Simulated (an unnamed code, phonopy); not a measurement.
# Quasi-harmonic thermodynamics of CaS (Oldhamite, Fm-3m), part 2 of 3

Aim: the lattice, expansion, heat capacity and bulk modulus of CaS (Oldhamite) as it warms.

Experimental results on record:
- heat capacity C_P per formula unit 47.4 J/mol/K near room temperature (given in “High-Throughput Prediction of Finite-Temperature Properties using the Quasi-Harmonic Approximation”, 2016, arXiv:1603.06924)

unnamed code; DFT RPBE, scalar-relativistic, plane waves, PAW.

So far. Step 2 (Probe on a coarse mesh): The start is under 3.0 GPa at this level and looks like an insulator or semiconductor on this mesh. Step 4 (Tight relaxation): The residual pressure is -0.0036 GPa, small enough for phonons. The relaxed cell has a = 5.787 Å (conventional setting).

The database entry behind the starting cell differs from later determinations by our own check (0.1 to 0.3 % short, probably kX units), so it need not match the best structure at ambient conditions.

## Step 6: Phonons on strained cells, q-mesh 2×2×2

The study relaxes the crystal at several strains, solves the phonons on some of them and minimises the free energy at each temperature (static energy, vibrations, the electrons in a metal, and PV under a set pressure); the q-mesh sets how far the force constants reach.

Contents of input.yaml:

```yaml
crystal:
  lattice:
    - [0.0, 2.8935591281, 2.8935591281]
    - [2.8935591281, 0.0, 2.8935591281]
    - [2.8935591281, 2.8935591281, 0.0]
  atoms:
    - { symbol: Ca, position: [0.0, 0.0, 0.0] }
    - { symbol: S, position: [0.5, 0.5, 0.5] }
kpoints:
  mp_grid: { grid: [8, 8, 8] }
hamiltonian:
  xc: rpbe
scf:
  occupations: { method: fixed }
output:
  eigenvalues: true
phonons:
  method: dfpt
  qmesh: [2, 2, 2]
  temperatures: { t_max: 800.0, t_step: 50 }
  thermal_expansion: {}
```

Started as:

```
$ dft run input.yaml --threads 2 --pin off --max-ram 5120MiB --backend cpu --events-out ev --progress --plain --runs-dir out
```

Numbers of over 12 decimals in the logs are rounded to 6 here.

Log:

```text
[...]
Crystal: 2 atoms, lattice volume = 48.454 Å³
Basis set: ecut = 487.2 eV, 1243 PW (Γ), exchange–correlation on 60×60×60 points (8 copies of the dense FFT grid, shifted against one another)
Bands: 12, of which v1, the nominal top of the filled ones, is band 8 counted from 1 (7 counted from 0)
Symmetry: 48 space group operations
[...]
k-points: 29 of 512
[...]
SCF iter   1: F=—  HF=-2730.997364 eV  |F-HF|=—  |Δ(HF+E_count)|=         —  Δρ=2.38e-3  dr2=2.91e-3  ethr=1.77e-3  ⟨swp⟩=4.4  Hψ=1963  notcnv=0  defer=19
[...]
SCF iter   8: F=-2730.997261 eV  HF=-2730.997261 eV  |F-HF|=1.59e-11  |Δ(HF+E_count)|=  3.23e-11  Δρ=1.50e-7  dr2=1.80e-11  ethr=1.00e-12  ⟨swp⟩=7.3  Hψ=2120  notcnv=0
SCF 1 converged in 8 iterations: F = -2730.997261 eV  dr2 = 1.80e-11
[...]
relax step   1: F+E_penalty+E_count = -2730.99726088 eV  Δ(F+E_penalty+E_count) = +0.000e0 eV  max|allowed force component| = 5.686e-30 eV/Å  Δτ_max = 0.0000 Å  (8 SCF iters, accepted)
SCF converged after 8 iterations
Free energy (F): -2730.997261 eV
[...]
Internal energy: -2730.997261 eV  (E = F + TS)
E sigma→0 (E₀):  -2730.997261 eV
Fermi energy:    5.591264 eV
[...]
--- Stress (GPa, compression-positive) ---
       -0.003216       0.000000       0.000000
        0.000000      -0.003216      -0.000000
       -0.000000       0.000000      -0.003216
  P = ⅓ Tr σ = -0.0032 GPa (-0.032 kbar)
--- Band table (eV; the first three rows and the last of 29) ---
  k-point 0: bands = [... 4 lower, -5.5572, 5.5913, 5.5913, 5.5913, 9.6494, 9.8565, 9.8565, 9.8565]
  k-point 1: bands = [... 4 lower, -5.4637, 4.9823, 5.3929, 5.3929, 9.8193, 10.0666, 10.0666, 10.4113]
  k-point 2: bands = [... 4 lower, -5.2272, 3.9003, 4.9950, 4.9950, 9.9493, 10.6007, 10.6007, 11.6623]
  k-point 28: bands = [... 4 lower, -4.8996, 3.9304, 3.9304, 4.1663, 10.4558, 10.4558, 11.5206, 11.8571]
── thermal expansion: 3 new cells, 3 in all ──
thermal expansion: relaxation of cell 2
thermal expansion: relaxation of cell 3
── thermal expansion: 2 new cells, 5 in all ──
thermal expansion: relaxation of cell 4
thermal expansion: lower-state search of cell 4
thermal expansion: phonons of cell 4
thermal expansion: relaxation of cell 5
thermal expansion: phonons of cell 5
── thermal expansion: 6 new cells, 11 in all ──
thermal expansion: relaxation of cell 6
thermal expansion: relaxation of cell 7
thermal expansion: relaxation of cell 8
thermal expansion: relaxation of cell 9
thermal expansion: relaxation of cell 10
thermal expansion: relaxation of cell 11
thermal expansion: phonons of cell 6
thermal expansion: phonons of cell 7
thermal expansion: phonons of cell 8
WARN: thermal expansion: narrow_supercell: the supercell is narrow for a crystal that has a band gap and may be polar, so the expansion can be far off: type phonons.supercell or phonons.qmesh [3, 3, 3] or more in a new run
--- Relaxed structure (1 steps of the walk, 1 accepted, 0 SCFs on fresh bases) ---
  F+E_penalty+E_count = -2730.99726088 eV   max|allowed force component| = 5.686e-30 eV/Å
  atoms:
    - { symbol: Ca, position: [0.0, 0.0, 0.0] }
    - { symbol: S, position: [0.5, 0.5, 0.5] }
--- Thermal expansion: 11 cells in 3 rounds, 0 GPa ---
  no lower state was reached at cell 4
  without vibrations: a 4.09203, b 4.09203, c 4.09203 Å, V 48.4507 Å³, B 51.59 GPa
  at 0 K: a 4.10158, b 4.10158, c 4.10158 Å, V 48.7908 Å³, B 50.59 GPa
  zero-point expansion: a +0.233, b +0.233, c +0.233, V +0.702 %
      T/K        a/Å        b/Å        c/Å       V/Å³ | expansion of a, b, c, V (1e-6/K)   | that of V in the mean from 25 °C | C_P, C_V (J/mol K of the cell) | B_T, B_S (GPa)
     0.00    4.10158    4.10158    4.10158    48.7908 |    0.00    0.00    0.00    0.00 |   34.05 |     0.000     0.000 |    50.59    50.59
   100.00    4.10316    4.10316    4.10316    48.8472 |   10.24   10.24   10.24   30.73 |   45.47 |    29.551    29.411 |    50.10    50.34
   200.00    4.10875    4.10875    4.10875    49.0472 |   15.79   15.79   15.79   47.37 |   50.44 |    43.846    43.198 |    48.85    49.58
   298.15    4.11555    4.11555    4.11555    49.2912 |   17.70   17.70   17.70   53.09 |       - |    47.926    46.741 |    47.50    48.70
   350.00    4.11940    4.11940    4.11940    49.4297 |   18.36   18.36   18.36   55.09 |   54.20 |    49.071    47.592 |    46.75    48.21
   450.00    4.12720    4.12720    4.12720    49.7111 |   19.44   19.44   19.44   58.33 |   56.09 |    50.578    48.503 |    45.27    47.21
   550.00    4.13545    4.13545    4.13545    50.0095 |   20.45   20.45   20.45   61.36 |   57.86 |    51.697    48.970 |    43.72    46.16
   650.00    4.14413    4.14413    4.14413    50.3251 |   21.51   21.51   21.51   64.52 |   59.61 |    52.693    49.240 |    42.11    45.06
   750.00    4.15328    4.15328    4.15328    50.6594 |   22.65   22.65   22.65   67.96 |   61.43 |    53.681    49.409 |    40.42    43.91
   800.00    4.15806    4.15806    4.15806    50.8342 |   23.28   23.28   23.28   69.84 |   62.38 |    54.194    49.471 |    39.54    43.32
  the static fit leaves 0.000 meV an atom of the energies and, of the stresses, 0.000 GPa of each cell's largest along a strain (root mean squares over the cells), whose Pulay part it has at -0.004 GPa
  vibrations' free energy: its fit leaves 0.0003 meV an atom at the most
  the electrons' free energy at temperature is not in it: every band gap is over 0.83 eV
  free energies summed between the sampled wave vectors
  estimated error of the fitted expansion in any direction: up to 0.042e-6/K, at 800 K (an estimate, not a bound: it was exceeded on models of known expansion)
  by sums over the sampled wave vectors an expansion of the volume parts by up to 0.97e-6/K
  by a static energy of one degree less an expansion of the volume parts by up to 0.09e-6/K
  the FFT grids of the static calculations differ: 30 × 30 × 30, 32 × 32 × 32
  band gaps on the cells' k-points are 2.526 to 2.724 eV
  narrow_supercell: the supercell is narrow for a crystal that has a band gap and may be polar, so the expansion can be far off: type phonons.supercell or phonons.qmesh [3, 3, 3] or more in a new run
```

The job ended after 2.7 min (2 threads of Arm Neoverse V2, shared host; peak memory 0.63 GiB; 5.3 min of CPU time).

Numbers from this step:

```yaml
pressure: -0.003216 GPa
volume_expansion_coefficient_at_298_k: 53.09 1e-6/K
c_p_at_298_k: 23.96 J/mol-atom/K
entropy_at_298_k: 30.59 J/mol-atom/K
isothermal_bulk_modulus_at_298_k: 47.50 GPa
grueneisen_parameter_at_298_k: 1.601
volume_at_298_k: 24.65 Å³/atom
principal_linear_expansion_coefficients_at_298_k: 17.7, 17.7, 17.7 1e-6/K
```

Strained cells of the study; zero-point energy where phonons were solved; the pressures are stresses at a fixed cutoff and can carry an offset from the finite basis. Expansion cells, by row:

| cell | \|a\| (Å) | \|b\| (Å) | \|c\| (Å) | V (Å³/atom) | E - E_lowest (meV/atom) | pressure, compression positive (GPa) | gap (eV) | zero-point energy (meV/atom) |
| --- | --- | --- | --- | --- | --- | --- | --- | --- |
| 1 | 4.092 | 4.092 | 4.092 | 24.23 | 0 | -0.007 | 2.586 | - |
| 2 | 4.125 | 4.125 | 4.125 | 24.81 | 2.203 | -1.181 | 2.63 | - |
| 3 | 4.06 | 4.06 | 4.06 | 23.65 | 2.254 | 1.287 | 2.539 | - |
| 4 | 4.092 | 4.092 | 4.092 | 24.23 | 0 | -0.014 | 2.587 | 34.03 |
| 5 | 4.113 | 4.113 | 4.113 | 24.6 | 0.887 | -0.762 | 2.614 | 33.22 |
| 6 | 4.135 | 4.135 | 4.135 | 24.99 | 3.668 | -1.505 | 2.642 | 32.36 |
| 7 | 4.156 | 4.156 | 4.156 | 25.38 | 8.132 | -2.181 | 2.667 | 31.53 |
| 8 | 4.177 | 4.177 | 4.177 | 25.77 | 14.27 | -2.814 | 2.69 | 30.71 |
| 9 | 4.052 | 4.052 | 4.052 | 23.52 | 3.518 | 1.626 | 2.526 | - |
| 10 | 4.072 | 4.072 | 4.072 | 23.87 | 0.859 | 0.781 | 2.557 | - |
| 11 | 4.211 | 4.211 | 4.211 | 26.39 | 27 | -3.714 | 2.724 | - |

Quasi-harmonic; a, b, c are the run's own cell vectors. Expansion, by row:

```
T (K)  a (Å)  b (Å)  c (Å)  alpha (deg)  beta (deg)  gamma (deg)  cell volume (Å³/cell)  alpha_a (1e-6/K)  alpha_b (1e-6/K)  alpha_c (1e-6/K)  alpha_V (1e-6/K)  C_P (J/mol-atom/K)  C_V (J/mol-atom/K)  S (J/mol-atom/K)  B_T (GPa)  B_S (GPa)  Grueneisen  extrapolation  fit error (1e-6/K)
    0  4.102  4.102  4.102           60          60           60                  48.79                 0                 0                 0                 0                   0                   0                 0      50.59      50.59           -              0                   0
   50  4.102  4.102  4.102           60          60           60                   48.8               3.1               3.1               3.1              9.29               4.924               4.921             1.643      50.53      50.56       1.402              0                   0
  100  4.103  4.103  4.103           60          60           60                  48.85             10.24             10.24             10.24             30.73               14.78               14.71             8.372       50.1      50.34        1.54              0                   0
  150  4.106  4.106  4.106           60          60           60                  48.94             13.92             13.92             13.92             41.75                19.6               19.41              15.4       49.5      49.99       1.569              0                0.01
  200  4.109  4.109  4.109           60          60           60                  49.05             15.79             15.79             15.79             47.37               21.92                21.6              21.4      48.85      49.58       1.582              0                0.01
  250  4.112  4.112  4.112           60          60           60                  49.17             16.92             16.92             16.92             50.77                23.2               22.74             26.44      48.17      49.14       1.593              0                0.01
298.1  4.116  4.116  4.116           60          60           60                  49.29              17.7              17.7              17.7             53.09               23.96               23.37             30.59       47.5       48.7       1.601              0                0.01
  300  4.116  4.116  4.116           60          60           60                   49.3             17.72             17.72             17.72             53.17               23.99               23.39             30.74      47.47      48.68       1.602              0                0.01
  350  4.119  4.119  4.119           60          60           60                  49.43             18.36             18.36             18.36             55.09               24.54                23.8             34.48      46.75      48.21       1.611              0                0.01
  400  4.123  4.123  4.123           60          60           60                  49.57             18.92             18.92             18.92             56.77               24.95               24.07             37.79      46.02      47.71        1.62              0                0.01
  450  4.127  4.127  4.127           60          60           60                  49.71             19.44             19.44             19.44             58.33               25.29               24.25             40.75      45.27      47.21        1.63              0                0.02
  500  4.131  4.131  4.131           60          60           60                  49.86             19.95             19.95             19.95             59.85               25.58               24.39             43.43      44.51      46.69        1.64              0                0.02
  550  4.135  4.135  4.135           60          60           60                  50.01             20.45             20.45             20.45             61.36               25.85               24.48             45.88      43.72      46.16        1.65              0                0.03
  600   4.14   4.14   4.14           60          60           60                  50.17             20.97             20.97             20.97             62.91                26.1               24.56             48.14      42.92      45.62       1.661              0                0.03
  650  4.144  4.144  4.144           60          60           60                  50.33             21.51             21.51             21.51             64.52               26.35               24.62             50.24      42.11      45.06       1.672              0                0.04
  700  4.149  4.149  4.149           60          60           60                  50.49             22.06             22.06             22.06             66.19               26.59               24.67              52.2      41.27      44.49       1.684              0                0.03
  750  4.153  4.153  4.153           60          60           60                  50.66             22.65             22.65             22.65             67.96               26.84                24.7             54.04      40.42      43.91       1.696              0                0.02
  800  4.158  4.158  4.158           60          60           60                  50.83             23.28             23.28             23.28             69.84                27.1               24.73             55.78      39.54      43.32       1.709              0                0.04
```

The expansion coefficient by temperature; values in 1e-6/K:

```
temperature (K)  volume  principal 1
              0       0            0
             50    9.29          3.1
            100    30.7         10.2
            150    41.8         13.9
            200    47.4         15.8
            250    50.8         16.9
            298    53.1         17.7
            300    53.2         17.7
            350    55.1         18.4
            400    56.8         18.9
            450    58.3         19.4
            500    59.9         19.9
            550    61.4         20.4
            600    62.9         21.0
            650    64.5         21.5
            700    66.2         22.1
            750    68.0         22.6
            800    69.8         23.3
```

At 298 K the volume expansion is 53.1 × 10⁻⁶/K and B_T is 47.5 GPa. The log warns that this q-mesh is too narrow, so the figure can be far off. The program raised the cutoff to 487.2 eV by itself: with no cutoff typed, the study takes about 1.16 times the default for its relaxations and scales it with the volume for the phonons.

## Step 7: Quasi-harmonic fit by phonopy

This step: DFT RPBE, scalar-relativistic, plane waves, PAW (phonopy 4.10.0).

Numbers from this step:

- volume expansion coefficient at 300 K: 53.09 1e-6/K
- isothermal bulk modulus at 300 K: 47.47 GPa
- C_P at 300 K: 24.06 J/mol-atom/K
- Grüneisen parameter at 300 K: 1.599

Energy (each curve on its own zero) against volume; values in meV/atom:

```
volume (Å³/atom)  static  F at 0 K  F at 300 K  F at 800 K
          24.230       0      1.66        4.12        10.4
          24.595    0.89      1.73        3.05        6.38
          24.988    3.67      3.66        3.71         3.8
          25.376    8.13       7.3        6.06        2.89
          25.770    14.3      12.6        10.0        3.47
```

Phonopy-qha, vinet fit of F(V) at each temperature. Qha vinet, by row:

| T (K) | fitted volume (Å³/atom) | alpha_V (1e-6/K) | B_T (GPa) | C_P (J/mol-atom/K) | Grueneisen |
| --- | --- | --- | --- | --- | --- |
| 100 | 24.42 | 28.9 | 50.09 | 14.29 | 1.448 |
| 150 | 24.47 | 40.89 | 49.49 | 19.58 | 1.536 |
| 200 | 24.52 | 47.02 | 48.84 | 22 | 1.57 |
| 250 | 24.58 | 50.61 | 48.17 | 23.28 | 1.588 |
| 300 | 24.65 | 53.09 | 47.47 | 24.06 | 1.599 |
| 350 | 24.71 | 55.05 | 46.76 | 24.6 | 1.61 |
| 400 | 24.78 | 56.74 | 46.03 | 25 | 1.62 |
| 450 | 24.86 | 58.31 | 45.28 | 25.33 | 1.63 |
| 500 | 24.93 | 59.84 | 44.51 | 25.62 | 1.64 |
| 550 | 25 | 61.36 | 43.73 | 25.88 | 1.65 |
| 600 | 25.08 | 62.91 | 42.93 | 26.13 | 1.661 |
| 650 | 25.16 | 64.52 | 42.12 | 26.37 | 1.672 |
| 700 | 25.24 | 66.19 | 41.29 | 26.61 | 1.684 |
| 750 | 25.33 | 67.96 | 40.43 | 26.86 | 1.697 |

The volume expansion coefficient by temperature; values in 1e-6/K:

| temperature (K) | phonopy-qha, Vinet | unnamed code's own study |
| --- | --- | --- |
| 100 | 28.9 | 30.7 |
| 150 | 40.9 | 41.8 |
| 200 | 47.0 | 47.4 |
| 250 | 50.6 | 50.8 |
| 300 | 53.1 | 53.2 |
| 350 | 55.0 | 55.1 |
| 400 | 56.7 | 56.8 |
| 450 | 58.3 | 58.3 |
| 500 | 59.8 | 59.9 |
| 550 | 61.4 | 61.4 |
| 600 | 62.9 | 62.9 |
| 650 | 64.5 | 64.5 |
| 700 | 66.2 | 66.2 |
| 750 | 68.0 | 68.0 |

The fit gives a volume expansion of 53.1 × 10⁻⁶/K at 300 K, against 53.1 at 298 K from the study itself, whose static fit uses more cells.

[end of part 2 of 3]

[Logs are printed without paths, hosts, clocks, repeated set-up lines and the standing remarks that a program may print on its own settings, such as how far it seeks lower states.]

[Hosts, paths, dates, database ids (printed as entryN), source tags and the programs' standing remarks are cut or masked in the printed files.]

[A step with changed settings may run another functional than the one named; its input shows which.]
